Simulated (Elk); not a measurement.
# Cost against accuracy in the optics of InP

Settings are changed, step by step, from a base run on InP. The cell comes from an older database entry, whose edges can differ from later determinations, mostly by under a per cent.

Main program and level: Elk 11.2.3 (patched build); DFT, PBE, all-electron APW+lo, Dirac cores, scalar-relativistic bands, independent-particle optical response without local fields.

Report form: the programs' logs are mostly left out.

The database entry behind the starting cell differs from later determinations by our own check (0.1 to 0.3 % short, probably kX units), so it need not match the best structure at ambient conditions.

## (1) The starting structure

Symmetry: F-43m, No. 216, cubic system. Conventional cell: a = 5.861 Å, b = 5.861 Å, c = 5.861 Å, α = 90.00°, β = 90.00°, γ = 90.00°. Nearest to In lie 4 P at 2.54 Å. Nearest to P lie 4 In at 2.54 Å. Farther neighbours are not listed.

## (2) Ground state

The self-consistent density comes first; it also tells whether there is a gap, which decides the occupations and the need for a Drude term.

This step: DFT, PBE, all-electron APW+lo, Dirac cores, scalar-relativistic bands, ground state (Elk 11.2.3 (patched build)).

Input file elk.in:

```
tasks
  0
  120

xctype
  20

nempty
  12

lorbcnd
  .true.

rgkmax
  7.0

swidth
  0.0018375

maxscl
  100

epsengy
  1e-05

sppath
  './'

avec
  0.000000000000 5.537842408216 5.537842408216
  5.537842408216 0.000000000000 5.537842408216
  5.537842408216 5.537842408216 0.000000000000

atoms
  2
  'In.in'
  1
  0.000000000000 0.000000000000 0.000000000000   0.000 0.000 0.000
  'P.in'
  1
  0.750000000000 0.750000000000 0.750000000000   0.000 0.000 0.000

ngridk
  10 10 10
```

The run is started by

```bash
> OMP_NUM_THREADS=4 elk
```

Elapsed: 18 s, on 4 threads of Arm Neoverse V1, shared host; peak memory 0.09 GiB.

Numbers from this step:

```
total energy           : -6225 Ha
Fermi energy           : 4.735 eV
DOS at the Fermi level : 1.55e-4 states/eV/cell
gap on the k-mesh      : 0.7062 eV
direct gap on the mesh : 0.7062 eV
```

There is a gap, 0.71 eV on this mesh (points off the mesh can give less), so no carriers' term is needed.

## (3) Independent particles

With the density converged, the vertical transitions are summed over the zone.

This step: DFT, PBE, all-electron APW+lo, Dirac cores, scalar-relativistic bands, independent-particle optical response without local fields (Elk 11.2.3 (patched build)).

Changes to elk.in since step 2:

```diff
@@ -1,4 +1,6 @@
 tasks
-  0
-  120
+  121
+
+optcomp
+  1 1
 
@@ -17,9 +19,7 @@
 swidth
-  0.0018375
+  0.0055124
 
-maxscl
-  100
-
-epsengy
-  1e-05
+wplot
+  400 100 0
+  0.0 0.51449
```

The run is started by

```bash
> OMP_NUM_THREADS=4 elk
```

It took 1.4 s on 4 threads; peak memory 0.04 GiB; 5.7 s of CPU time.

Numbers from this step:

| Quantity | Value |
| --- | --- |
| electronic dielectric constant ε∞, mean over x, y and z (by symmetry where fewer were run) | 12.81 |

Sum at mesh points, not converged in k; values under the direct gap are tails of Lorentzian lines. The Im ε, E ∥ x by photon energy; read off at these points:

photon energy (eV), Im ε, E ∥ x and a bar:
```
    0.000        0.0 
    0.250        0.4 
    0.500        1.7 ##
    0.750        4.3 #####
    1.000        1.4 ##
    1.250        1.3 ##
    1.500        3.2 ####
    1.610        4.8 ######
    1.750        3.4 ####
    2.000        3.6 ####
    2.250        8.9 ###########
    2.415        9.7 ############
    2.500        8.9 ###########
    2.750        7.8 ##########
    3.000        9.7 ############
    3.250       10.5 #############
    3.290       10.8 #############
    3.500        8.7 ###########
    3.750        9.5 ############
    4.000       17.7 ######################
    4.200       24.6 ##############################
    4.250       24.0 #############################
    4.500       11.9 ##############
    4.750       12.0 ###############
    5.000       16.8 ####################
    5.250       10.8 #############
    5.500        8.6 ###########
    5.750        9.5 ############
    6.000        6.6 ########
    6.250        6.3 ########
    6.500        5.8 #######
    6.750        4.8 ######
    7.000        3.8 #####
    7.250        3.5 ####
    7.500        3.1 ####
    7.750        3.0 ####
    8.000        2.3 ###
    8.250        2.1 ###
    8.500        1.9 ##
    8.750        1.8 ##
    9.000        1.6 ##
    9.250        1.7 ##
    9.500        1.4 ##
    9.750        1.0 #
   10.000        1.1 #
   10.250        1.1 #
   10.500        0.9 #
   10.750        0.7 #
   11.000        0.7 #
   11.250        0.6 #
   11.500        0.6 #
   11.750        0.6 #
   12.000        0.5 #
   12.250        0.5 #
   12.500        0.5 #
   12.750        0.5 #
   13.000        0.4 #
   13.250        0.4 
   13.500        0.3 
   13.750        0.3
```

The most distinct maxima of the Im ε, E ∥ x lie at 0.70, 4.20 and 5.00 eV, the highest at 4.2 eV. 

## (4) RPA with local fields with scissors of 1.5 eV

The induced potential is part of this response.

This step: DFT, PBE, all-electron APW+lo, Dirac cores, scalar-relativistic bands, RPA, optical limit (Elk 11.2.3 (patched build)).

Changes to elk.in since step 3:

```diff
@@ -1,3 +1,9 @@
 tasks
-  121
+  320
+
+fxctype
+  1
+
+gmaxrf
+  2.0
 
@@ -25,2 +31,5 @@
 
+scissor
+  0.055124
+
 sppath
```

The run is started by

```bash
> OMP_NUM_THREADS=4 elk
```

Elapsed: 3.9 min, on 4 threads; peak memory 0.13 GiB; 15 min of CPU time.

Read-outs, printed or worked out from the files:

```
electronic dielectric constant ε∞, mean over x, y and z (by symmetry where fewer were run) : 8.014
main peak of Im epsilon, first axis                                                        : 5.746 eV
```

The runs together. Im ε against photon energy; read off at these points:

```
photon energy (eV)  base run  RPA with local fields with scissors of 1.5 eV
              0.00         0                                              -
              0.50      1.66                                         0.0578
              1.00      1.38                                          0.139
              1.50      3.19                                          0.328
              1.61      4.79                                          0.420
              2.00      3.58                                           1.80
              2.42      9.70                                           1.94
              2.50      8.91                                           1.46
              3.00      9.74                                           3.10
              3.29      10.8                                           2.99
              3.50      8.73                                           3.32
              4.00      17.7                                           8.47
              4.20      24.6                                           7.01
              4.50      11.9                                           8.77
              5.00      16.8                                           7.79
              5.50      8.65                                           13.3
              5.74      9.58                                           20.4
              6.00      6.59                                           10.7
              6.50      5.76                                           13.6
              6.58      5.54                                           14.2
              7.00      3.84                                           7.14
              7.50      3.09                                           6.05
              8.00      2.32                                           5.53
              8.50      1.93                                           4.24
              9.00      1.59                                           3.21
              9.50      1.41                                           2.54
             10.00      1.13                                           2.15
             10.50     0.858                                           1.65
             11.00     0.724                                           1.67
             11.50     0.602                                           1.17
             12.00     0.483                                           1.15
             12.50     0.482                                          0.931
             13.00     0.438                                          0.714
             13.50     0.318                                          0.586
```

ε∞ goes from 12.8 to 8.01, at 13 times the base run's time with the bands' step included (this step alone took 3.9 min, against 1.4 s). Kernel and scissors change together here, so their effects are mixed.

## (5) RPA with local fields with scissors of 2 eV

Changes to elk.in since step 4:

```diff
@@ -32,3 +32,3 @@
 scissor
-  0.055124
+  0.073499
```

The run is started by

```bash
> OMP_NUM_THREADS=4 elk
```

Wall time 3.9 min (4 threads); peak memory 0.13 GiB; 15 min of CPU time.

This step gave:

* electronic dielectric constant ε∞, mean over x, y and z (by symmetry where fewer were run): 7.384
* main peak of Im epsilon, first axis: 6.247 eV

The runs together. Im ε against photon energy; read off at these points:

| photon energy (eV) | base run | RPA with local fields with scissors of 2 eV |
| --- | --- | --- |
| 0.00 | 0 | - |
| 0.50 | 1.66 | 0.0379 |
| 1.00 | 1.38 | 0.0848 |
| 1.50 | 3.19 | 0.160 |
| 1.61 | 4.79 | 0.185 |
| 2.00 | 3.58 | 0.344 |
| 2.42 | 9.70 | 1.20 |
| 2.50 | 8.91 | 1.82 |
| 3.00 | 9.74 | 1.47 |
| 3.29 | 10.8 | 1.39 |
| 3.50 | 8.73 | 3.10 |
| 4.00 | 17.7 | 3.34 |
| 4.20 | 24.6 | 7.69 |
| 4.50 | 11.9 | 8.47 |
| 5.00 | 16.8 | 8.80 |
| 5.50 | 8.65 | 7.80 |
| 6.00 | 6.59 | 13.3 |
| 6.23 | 6.21 | 20.3 |
| 6.50 | 5.76 | 10.7 |
| 7.00 | 3.84 | 13.7 |
| 7.07 | 3.54 | 14.2 |
| 7.50 | 3.09 | 7.18 |
| 8.00 | 2.32 | 6.07 |
| 8.50 | 1.93 | 5.55 |
| 9.00 | 1.59 | 4.26 |
| 9.50 | 1.41 | 3.23 |
| 10.00 | 1.13 | 2.56 |
| 10.50 | 0.858 | 2.17 |
| 11.00 | 0.724 | 1.66 |
| 11.50 | 0.602 | 1.69 |
| 12.00 | 0.483 | 1.18 |
| 12.50 | 0.482 | 1.16 |
| 13.00 | 0.438 | 0.939 |
| 13.50 | 0.318 | 0.721 |

ε∞ goes from 12.8 to 7.38, at 13 times the base run's time with the bands' step included (this step alone took 3.9 min, against 1.4 s). Kernel and scissors change together here, so their effects are mixed.

## (6) RPA with local fields with scissors of 3 eV

Local fields let the induced charge screen the field inside the cell, which as a rule lowers ε, most along directions where the density is uneven.

Changes to elk.in since step 5:

```diff
@@ -32,3 +32,3 @@
 scissor
-  0.073499
+  0.110248
```

The run is started by

```bash
> OMP_NUM_THREADS=4 elk
```

The job ended after 4.1 min (4 threads; peak memory 0.13 GiB).

Read-outs, printed or worked out from the files:

| Quantity | Value |
| --- | --- |
| electronic dielectric constant ε∞, mean over x, y and z (by symmetry where fewer were run) | 6.448 |
| main peak of Im epsilon, first axis | 7.247 eV |

The runs together. Table of Im ε by photon energy; read off at these points:

```csv
photon energy (eV),base run,RPA with local fields with scissors of 3 eV
0.00,0,-
0.50,1.66,0.0201
1.00,1.38,0.0425
1.50,3.19,0.0704
1.61,4.79,0.0778
2.00,3.58,0.110
2.42,9.70,0.165
2.50,8.91,0.180
3.00,9.74,0.361
3.29,10.8,0.733
3.50,8.73,1.82
4.00,17.7,1.48
4.20,24.6,1.23
4.50,11.9,3.13
5.00,16.8,3.35
5.50,8.65,8.51
6.00,6.59,8.82
6.50,5.76,7.84
7.00,3.84,13.3
7.24,3.52,20.4
7.50,3.09,10.7
8.00,2.32,13.7
8.08,2.27,14.3
8.50,1.93,7.21
9.00,1.59,6.11
9.50,1.41,5.60
10.00,1.13,4.30
10.50,0.858,3.27
11.00,0.724,2.59
11.50,0.602,2.20
12.00,0.483,1.68
12.50,0.482,1.71
13.00,0.438,1.19
13.50,0.318,1.18
```

ε∞ goes from 12.8 to 6.45, at 13 times the base run's time with the bands' step included (this step alone took 4.1 min, against 1.4 s). Kernel and scissors change together here, so their effects are mixed.

## (7) The ladder

Times include the step that made the bands; memory is that of the last step alone.

Times are for 4 threads of Arm Neoverse V1, shared host. The series side by side:

```csv
no.,run,"electronic dielectric constant ε∞, mean over x, y and z (by symmetry where fewer were run)",time,memory (GiB)
1,independent particles,12.81,19 s,0.04
2,RPA with local fields with scissors of 1.5 eV,8.014,4.2 min,0.13
3,RPA with local fields with scissors of 2 eV,7.384,4.2 min,0.13
4,RPA with local fields with scissors of 3 eV,6.448,4.4 min,0.13
```

## (8) Outcome

| Quantity | Value |
| --- | --- |
| electronic dielectric constant ε∞, mean over x, y and z (by symmetry where fewer were run) (independent particles) | 12.8 |

In words: ε∞ moves most in “RPA with local fields with scissors of 3 eV” (-50 %), “RPA with local fields with scissors of 2 eV” (-42 %) and “RPA with local fields with scissors of 1.5 eV” (-37 %). On the mesh the gap is 0.71 eV and the least direct gap 0.71 eV. Across the runs of step 7 the electronic dielectric constant ε∞, mean over x, y and z (by symmetry where fewer were run) runs from 6.45 (RPA with local fields with scissors of 3 eV) to 12.8 (independent particles), while the wall time spans a factor of 13. In the base spectrum excitons and phonon-assisted transitions are missing, and so are local fields; PBE gaps are as a rule too small, which pulls the onset down and ε∞ up. Spin-orbit coupling is left out although heavy atoms are present. In the base run the sum runs over mesh points 0.19 Å⁻¹ apart with no interpolation, so peaks are partly noise of the mesh; over so small a direct gap single mesh points weigh heavily, so ε∞, n and their changes from run to run can be far off.

[Machine, clock and banner lines and Python warnings are left out of the logs.]

[Logs are printed without paths, hosts, clocks, repeated set-up lines and the standing remarks that a program may print on its own settings, such as how far it seeks lower states.]

[Hosts, paths, dates, database ids (printed as entryN), source tags and the programs' standing remarks are cut or masked in the printed files.]
